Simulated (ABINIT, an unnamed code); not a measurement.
# A GW run on Cs2GeF6 (Fm-3m) in ABINIT, with inputs changed

What do changed inputs do to GW on Cs2GeF6 (Fm-3m)?

Calculated with ABINIT 10.8.3; LDA and many-body steps on it, plane waves.

The database entry behind the starting cell is an old determination (1927), so it need not match the best structure at ambient conditions.

## Step 1: Set-up

Symmetry: Fm-3m, No. 225, cubic system. The conventional cell has a = 8.990 Å, b = 8.990 Å, c = 8.990 Å, α = 90.00°, β = 90.00°, γ = 90.00°. Nearest to Cs lie 12 F at 3.21 Å. Ge has 6 F at 1.80 Å nearest. F has 1 Ge at 1.80 Å and 4 Cs at 3.21 Å nearest. Farther neighbours and most contacts between anions are not listed.

The cell and positions come from the Crystallography Open Database and are kept as given unless a step says otherwise. Spin-orbit coupling is left out unless a step names it.

## Step 2: Screening, 2×2×2 mesh, 145 bands, screening to 141.5 eV

This step: ABINIT 10.8.3; RPA screening on LDA, plane waves, norm-conserving pseudopotentials.

The RPA dielectric matrix is built and inverted for each q.

Input file run.abi:

```
acell 3*1.0 Angstrom
rprim 
  0.000000000000 4.495000000000 4.495000000000
  4.495000000000 0.000000000000 4.495000000000
  4.495000000000 4.495000000000 0.000000000000
ntypat 3
znucl 55 32 9
natom 9
typat 1 1 2 3 3 3 3 3 3
xred 
  0.250000000000 0.250000000000 0.250000000000
  0.750000000000 0.750000000000 0.750000000000
  0.000000000000 0.000000000000 0.000000000000
  0.800000000000 0.200000000000 0.200000000000
  0.200000000000 0.800000000000 0.200000000000
  0.200000000000 0.800000000000 0.800000000000
  0.800000000000 0.200000000000 0.800000000000
  0.200000000000 0.200000000000 0.800000000000
  0.800000000000 0.800000000000 0.200000000000
pp_dirpath "pseudos"
pseudos "Cs.upf, Ge.upf, F.upf"
ecut 56
ngkpt 2 2 2
nshiftk 1
shiftk 0 0 0
kptopt 1
chksymbreak 0
istwfk *1
occopt 1
irdwfk 1
optdriver 3
nband 145
ecuteps 5.2
inclvkb 2
awtr 1
symchi 1
indata_prefix "in"
outdata_prefix "out"
tmpdata_prefix "tmp"
```

Started as:

```sh
$ OMP_NUM_THREADS=1 mpirun -n 8 abinit run.abi > log
```

Output:

```text
.Version 10.8.3 of ABINIT. v10.8.2 released Aug 2026.

 Symmetries : space group Fm -3 m (#225); Bravais cF (face-center cubic)
[... echo of the input left out ...]
== DATASET  1 ==================================================================
-   mpi_nproc: 8, omp_nthreads: 1 (-1 if OMP is not activated)

--- !DatasetInfo
iteration_state: {dtset: 1, }
dimensions: {natom: 9, nkpt: 3, mband: 145, nsppol: 1, nspinor: 1, nspden: 1, mpw: 24628, }
cutoff_energies: {ecut:  56.0, pawecutdg:  -1.0, }
electrons: {nelect:   8.20000000E+01, charge:   0.00000000E+00, occopt:   1.00000000E+00, tsmear:   1.00000000E-02, }

 SCREENING: Calculation of the susceptibility and dielectric matrices

 Based on a program developped by R.W. Godby, V. Olevano, G. Onida, and L. Reining.
 Incorporated in ABINIT by V. Olevano, G.-M. Rignanese, and M. Torrent.
.Using double precision arithmetic ; gwpc =  8

[... cell and pseudopotentials left out ...]
--------------------------------------------------------------------------------

 ==== K-mesh for the wavefunctions ====
 Number of points in the irreducible wedge :     3
[... list of points left out ...]
 Together with 48 symmetry operations and time-reversal symmetry
 yields     8 points in the full Brillouin Zone.

 ==== Q-mesh for the screening function ====
 Number of points in the irreducible wedge :     3
[... list of points left out ...]
 Together with 48 symmetry operations and time-reversal symmetry
 yields     8 points in the full Brillouin Zone.

 setmesh: FFT mesh size selected  =    54x   54x   54
          total number of points  =       157464

 vcoul_init : cutoff-mode = AUXILIARY_FUNCTION
 q-points for optical limit:   1
     1)      0.000010    0.000020    0.000030

- screening: taking advantage of time-reversal symmetry
- Maximum band index for partially occupied states nbvw = 41
- Remaining bands to be divided among processors   nbcw = 104
- Number of bands treated by each node ~13

 Number of electrons calculated from density =   82.0000; Expected =   82.0000
 average of density, n =  0.066896
 r_s =    1.5282
 omega_plasma =   24.9491 [eV]

 calculating chi0 at frequencies [eV] :
  1    0.000000E+00    0.000000E+00
  2    0.000000E+00    2.494909E+01

--------------------------------------------------------------------------------
  q-point number  1        q = ( 0.000000, 0.000000, 0.000000) [r.l.u.]
--------------------------------------------------------------------------------
[... chi0 elements left out ...]
 For q-point:  0.000010 0.000020 0.000030
  dielectric constant =   2.0121
  dielectric constant without local fields =   2.2979

  Average fulfillment of the sum rule on Im[epsilon] for q-point    1 :     33.15  [%]
[... wings left out ...]
  q-point number  2        q = ( 0.500000, 0.000000, 0.000000) [r.l.u.]
--------------------------------------------------------------------------------
[... chi0 elements left out ...]
  Average fulfillment of the sum rule on Im[epsilon] for q-point    2 :     37.98  [%]

 [... 1 further q-points ...]
```

It took 1.8 min on 8 MPI ranks of Intel Xeon Platinum 8375C at 2.90GHz (Ice Lake), shared host; peak memory 8.6 GiB.

This step gave:

| Property | Result |
| --- | --- |
| ε∞ with local fields, on this mesh, along the program's q direction | 2.012 |
| the same without local fields | 2.298 |
| plasma frequency | 24.95 eV |
| plane waves in the screening matrix | 725 |

Local fields lower ε∞ by 12 %. On a Γ-centred mesh this coarse the value itself is usually too large, while a short band sum pulls it down.

## Step 3: Base

The self-energy is evaluated for the states that the input lists, and the levels follow from it, in one-shot runs by the linearised quasiparticle equation.

This step: G0W0 on LDA, plane waves, norm-conserving pseudopotentials.

run.abi: that of step 2 with these lines changed.

```diff
@@ -30,8 +30,15 @@
 irdwfk 1
-optdriver 3
+optdriver 4
 nband 145
+gwcalctyp 0
+ecutsigx 56
+symsigma 1
+nkptgw 1
+kptgw 
+  0.0000000000 0.0000000000 0.0000000000
+bdgw 
+  39 44
 ecuteps 5.2
-inclvkb 2
-awtr 1
-symchi 1
+irdscr 1
+ppmodel 1
 indata_prefix "in"
```

Output:

```text
.Version 10.8.3 of ABINIT. v10.8.2 released Aug 2026.

 Symmetries : space group Fm -3 m (#225); Bravais cF (face-center cubic)
[... echo of the input left out ...]
== DATASET  1 ==================================================================
-   mpi_nproc: 8, omp_nthreads: 1 (-1 if OMP is not activated)

--- !DatasetInfo
iteration_state: {dtset: 1, }
dimensions: {natom: 9, nkpt: 3, mband: 145, nsppol: 1, nspinor: 1, nspden: 1, mpw: 24628, }
cutoff_energies: {ecut:  56.0, pawecutdg:  -1.0, }
electrons: {nelect:   8.20000000E+01, charge:   0.00000000E+00, occopt:   1.00000000E+00, tsmear:   1.00000000E-02, }

 SIGMA: Calculation of the GW corrections

 Based on a program developped by R.W. Godby, V. Olevano, G. Onida, and L. Reining.
 Incorporated in ABINIT by V. Olevano, G.-M. Rignanese, and M. Torrent.
.Using double precision arithmetic ; gwpc =  8

[... cell and pseudopotentials left out ...]
--------------------------------------------------------------------------------

 ==== K-mesh for the wavefunctions ====
 Number of points in the irreducible wedge :     3
[... list of points left out ...]
 Together with 48 symmetry operations and time-reversal symmetry
 yields     8 points in the full Brillouin Zone.

 ==== Q-mesh for screening function ====
 Number of points in the irreducible wedge :     3
[... list of points left out ...]
 Together with 48 symmetry operations and time-reversal symmetry
 yields     8 points in the full Brillouin Zone.

 vcoul_init : cutoff-mode = AUXILIARY_FUNCTION
 q-points for optical limit:   1
     1)      0.000010    0.000020    0.000030
 setmesh: FFT mesh size selected  =    81x   81x   81
          total number of points  =       531441

 Number of electrons calculated from density =   82.0000; Expected =   82.0000
 average of density, n =  0.066896
 r_s =    1.5282
 omega_plasma =   24.9491 [eV]

 === KS Band Gaps ===
  >>>> For spin  1
   Minimum direct gap =   6.3124 [eV], located at k-point      :   0.0000  0.0000  0.0000
   Fundamental gap    =   6.3124 [eV], Top of valence bands at :   0.0000  0.0000  0.0000
                                       Bottom of conduction at :   0.0000  0.0000  0.0000
 SIGMA fundamental parameters:
 PLASMON POLE MODEL  1
 number of plane-waves for SigmaX                24357
 number of plane-waves for SigmaC and W            725
 number of plane-waves for wavefunctions         24357
 number of bands                                   145
 number of independent spin polarizations            1
 number of spinorial components                      1
 number of k-points in IBZ                           3
 number of q-points in IBZ                           3
 number of symmetry operations                      48
 number of k-points in BZ                            8
 number of q-points in BZ                            8
 number of frequencies for dSigma/dE                 9
 frequency step for dSigma/dE [eV]                0.25
 number of omega for Sigma on real axis              0
 max omega for Sigma on real axis  [eV]           0.00
 zcut for avoiding poles [eV]                     0.10

 EPSILON^-1 parameters (SCR file):
 dimension of the eps^-1 matrix on file            725
 dimension of the eps^-1 matrix used               725
 number of plane-waves for wavefunctions         24357
 number of bands                                   145
 number of q-points in IBZ                           3
 number of frequencies                               2
 number of real frequencies                          1
 number of imag frequencies                          1

 matrix elements of self-energy operator (all in [eV])

 Perturbative Calculation

--- !SelfEnergy_ee
iteration_state: {dtset: 1, }
kpoint     : [   0.000,    0.000,    0.000, ]
spin       : 1
KS_gap     :    6.312
QP_gap     :   10.511
Delta_QP_KS:    4.199
data: !SigmaeeData |
     Band     E0 <VxcDFT>   SigX SigC(E0)      Z dSigC/dE  Sig(E)    E-E0       E
       39  -1.490 -22.553 -30.168   5.391   0.805  -0.241 -24.344  -1.791  -3.281
       40  -1.490 -22.553 -30.168   5.391   0.805  -0.241 -24.344  -1.791  -3.281
       41  -1.490 -22.553 -30.168   5.391   0.805  -0.241 -24.344  -1.791  -3.281
       42   4.822 -12.263  -7.488  -2.063   0.888  -0.126  -9.855   2.408   7.230
       43   7.199  -8.399  -3.707  -2.360   0.895  -0.118  -6.313   2.087   9.286
       44   7.199  -8.399  -3.707  -2.360   0.895  -0.118  -6.313   2.087   9.286

== END DATASET(S) ==============================================================
================================================================================

 -outvars: echo values of variables after computation  --------
           etotal      0.0000000000E+00
            nband         145
             nkpt           3
          spgroup         225
 [... the other variables as echoed above ...]

 Calculation completed.
```

Elapsed: 21 s, on 8 MPI ranks; peak memory 4.9 GiB.

This step gave:

| Item | Value |
| --- | --- |
| G0W0 gap on the points computed | 10.51 eV |
| starting gap on the mesh | 6.312 eV |
| k of the valence top | 0, 0, 0 |
| k of the conduction bottom | 0, 0, 0 |
| Z at the valence top | 0.805 |
| Z at the conduction bottom | 0.888 |
| least direct G0W0 gap on the computed points | 10.51 eV |

The gap on the mesh goes from 6.31 eV to 10.51 eV, a correction of +4.20 eV.

## Step 4: Smaller part of the screening matrix

run.abi: that of step 3 with these lines changed.

```diff
@@ -40,3 +40,3 @@
   39 44
-ecuteps 5.2
+ecuteps 2.6
 irdscr 1
```

Output:

```text
.Version 10.8.3 of ABINIT. v10.8.2 released Aug 2026.

 Symmetries : space group Fm -3 m (#225); Bravais cF (face-center cubic)
[... echo of the input left out ...]
== DATASET  1 ==================================================================
-   mpi_nproc: 8, omp_nthreads: 1 (-1 if OMP is not activated)

--- !DatasetInfo
iteration_state: {dtset: 1, }
dimensions: {natom: 9, nkpt: 3, mband: 145, nsppol: 1, nspinor: 1, nspden: 1, mpw: 24628, }
cutoff_energies: {ecut:  56.0, pawecutdg:  -1.0, }
electrons: {nelect:   8.20000000E+01, charge:   0.00000000E+00, occopt:   1.00000000E+00, tsmear:   1.00000000E-02, }

 SIGMA: Calculation of the GW corrections

 Based on a program developped by R.W. Godby, V. Olevano, G. Onida, and L. Reining.
 Incorporated in ABINIT by V. Olevano, G.-M. Rignanese, and M. Torrent.
.Using double precision arithmetic ; gwpc =  8

[... cell and pseudopotentials left out ...]
--------------------------------------------------------------------------------

 ==== K-mesh for the wavefunctions ====
 Number of points in the irreducible wedge :     3
[... list of points left out ...]
 Together with 48 symmetry operations and time-reversal symmetry
 yields     8 points in the full Brillouin Zone.

 ==== Q-mesh for screening function ====
 Number of points in the irreducible wedge :     3
[... list of points left out ...]
 Together with 48 symmetry operations and time-reversal symmetry
 yields     8 points in the full Brillouin Zone.

 vcoul_init : cutoff-mode = AUXILIARY_FUNCTION
 q-points for optical limit:   1
     1)      0.000010    0.000020    0.000030
 setmesh: FFT mesh size selected  =    81x   81x   81
          total number of points  =       531441

 Number of electrons calculated from density =   82.0000; Expected =   82.0000
[...]
number of k-points in BZ                            8
 number of q-points in BZ                            8
 number of frequencies for dSigma/dE                 9
 frequency step for dSigma/dE [eV]                0.25
 number of omega for Sigma on real axis              0
 max omega for Sigma on real axis  [eV]           0.00
 zcut for avoiding poles [eV]                     0.10

 EPSILON^-1 parameters (SCR file):
 dimension of the eps^-1 matrix on file            725
 dimension of the eps^-1 matrix used               259
 number of plane-waves for wavefunctions         24357
 number of bands                                   145
 number of q-points in IBZ                           3
 number of frequencies                               2
 number of real frequencies                          1
 number of imag frequencies                          1

 matrix elements of self-energy operator (all in [eV])

 Perturbative Calculation

--- !SelfEnergy_ee
iteration_state: {dtset: 1, }
kpoint     : [   0.000,    0.000,    0.000, ]
spin       : 1
KS_gap     :    6.312
QP_gap     :   10.953
Delta_QP_KS:    4.641
data: !SigmaeeData |
     Band     E0 <VxcDFT>   SigX SigC(E0)      Z dSigC/dE  Sig(E)    E-E0       E
       39  -1.490 -22.553 -30.168   4.782   0.824  -0.214 -24.886  -2.333  -3.823
       40  -1.490 -22.553 -30.168   4.782   0.824  -0.214 -24.886  -2.333  -3.823
       41  -1.490 -22.553 -30.168   4.782   0.824  -0.214 -24.886  -2.333  -3.823
       42   4.822 -12.263  -7.488  -2.191   0.893  -0.120  -9.955   2.308   7.130
       43   7.199  -8.399  -3.707  -2.377   0.896  -0.116  -6.325   2.074   9.274
       44   7.199  -8.399  -3.707  -2.377   0.896  -0.116  -6.325   2.074   9.274

== END DATASET(S) ==============================================================
================================================================================

 -outvars: echo values of variables after computation  --------
           etotal      0.0000000000E+00
            nband         145
             nkpt           3
          spgroup         225
 [... the other variables as echoed above ...]

 Calculation completed.
```

Run time: 16 s. Hardware: 8 MPI ranks; peak memory 4.5 GiB.

This step gave:

* G0W0 gap on the points computed: 10.95 eV
* starting gap on the mesh: 6.312 eV
* k of the valence top: 0, 0, 0
* k of the conduction bottom: 0, 0, 0
* Z at the valence top: 0.824
* Z at the conduction bottom: 0.893
* least direct G0W0 gap on the computed points: 10.95 eV

## Step 5: The runs together

Times are wall times on 8 MPI ranks of Intel Xeon Platinum 8375C at 2.90GHz (Ice Lake), shared host, good to a factor of about two. A run's time includes the screening step that it read.

| run | mesh | bands | screening cutoff (eV) | DFT gap (eV) | gap on the mesh (eV) | direct (eV) | ε∞ used | time |
| --- | --- | --- | --- | --- | --- | --- | --- | --- |
| base | 2×2×2 | 145 | 141.5 | 6.312 | 10.511 | 10.511 | 2.01 | 2.1 min |
| smaller part of the screening matrix | 2×2×2 | 145 | 70.7 | 6.312 | 10.953 | 10.953 | 2.01 | 2.1 min |

## Step 6: Outcome

| Item | Value |
| --- | --- |
| base | 10.511 eV |
| smaller part of the screening matrix | 10.953 eV |
| known limits | not at the basis limit; no spin-orbit coupling; coarse k mesh |

Smaller part of the screening matrix: +0.442 eV against base (keys changed: ecuteps). Bands and cutoff are finite, so the gap is not at the basis limit. The miss can reach some tenths of an eV and take either sign; the mesh is an error of its own. In the G0W0 runs levels were corrected at 1 k point alone, so a gap called «on the mesh» is the least over those, and an edge elsewhere would be missed. The 2×2×2 mesh is coarse for this cell, which bears on the long-range parts of exchange and screening. The many-body steps are scalar-relativistic: spin-orbit coupling is not in them.

[Paths, hosts, dates, memory and timing lines, banners, echoed tables and standing remarks are left out of the program output.]

[Logs are printed without paths, hosts, clocks, repeated set-up lines and the standing remarks that a program may print on its own settings, such as how far it seeks lower states.]

[Runs of the session that timed out or met a known fault of the program may be left out.]

[Hosts, paths, dates, database ids (printed as entryN), source tags and the programs' standing remarks are cut or masked in the printed files.]

[G0W0 gaps are taken among the corrected bands and points alone; a level outside them can change the order at an edge.]

[Where the unnamed code stands beside ABINIT at settings called matched, ABINIT's density can come from a denser mesh and the files from another edition; pairs whose starting gaps differed by over 0.03 eV were left out, so agreement reads better than it is.]
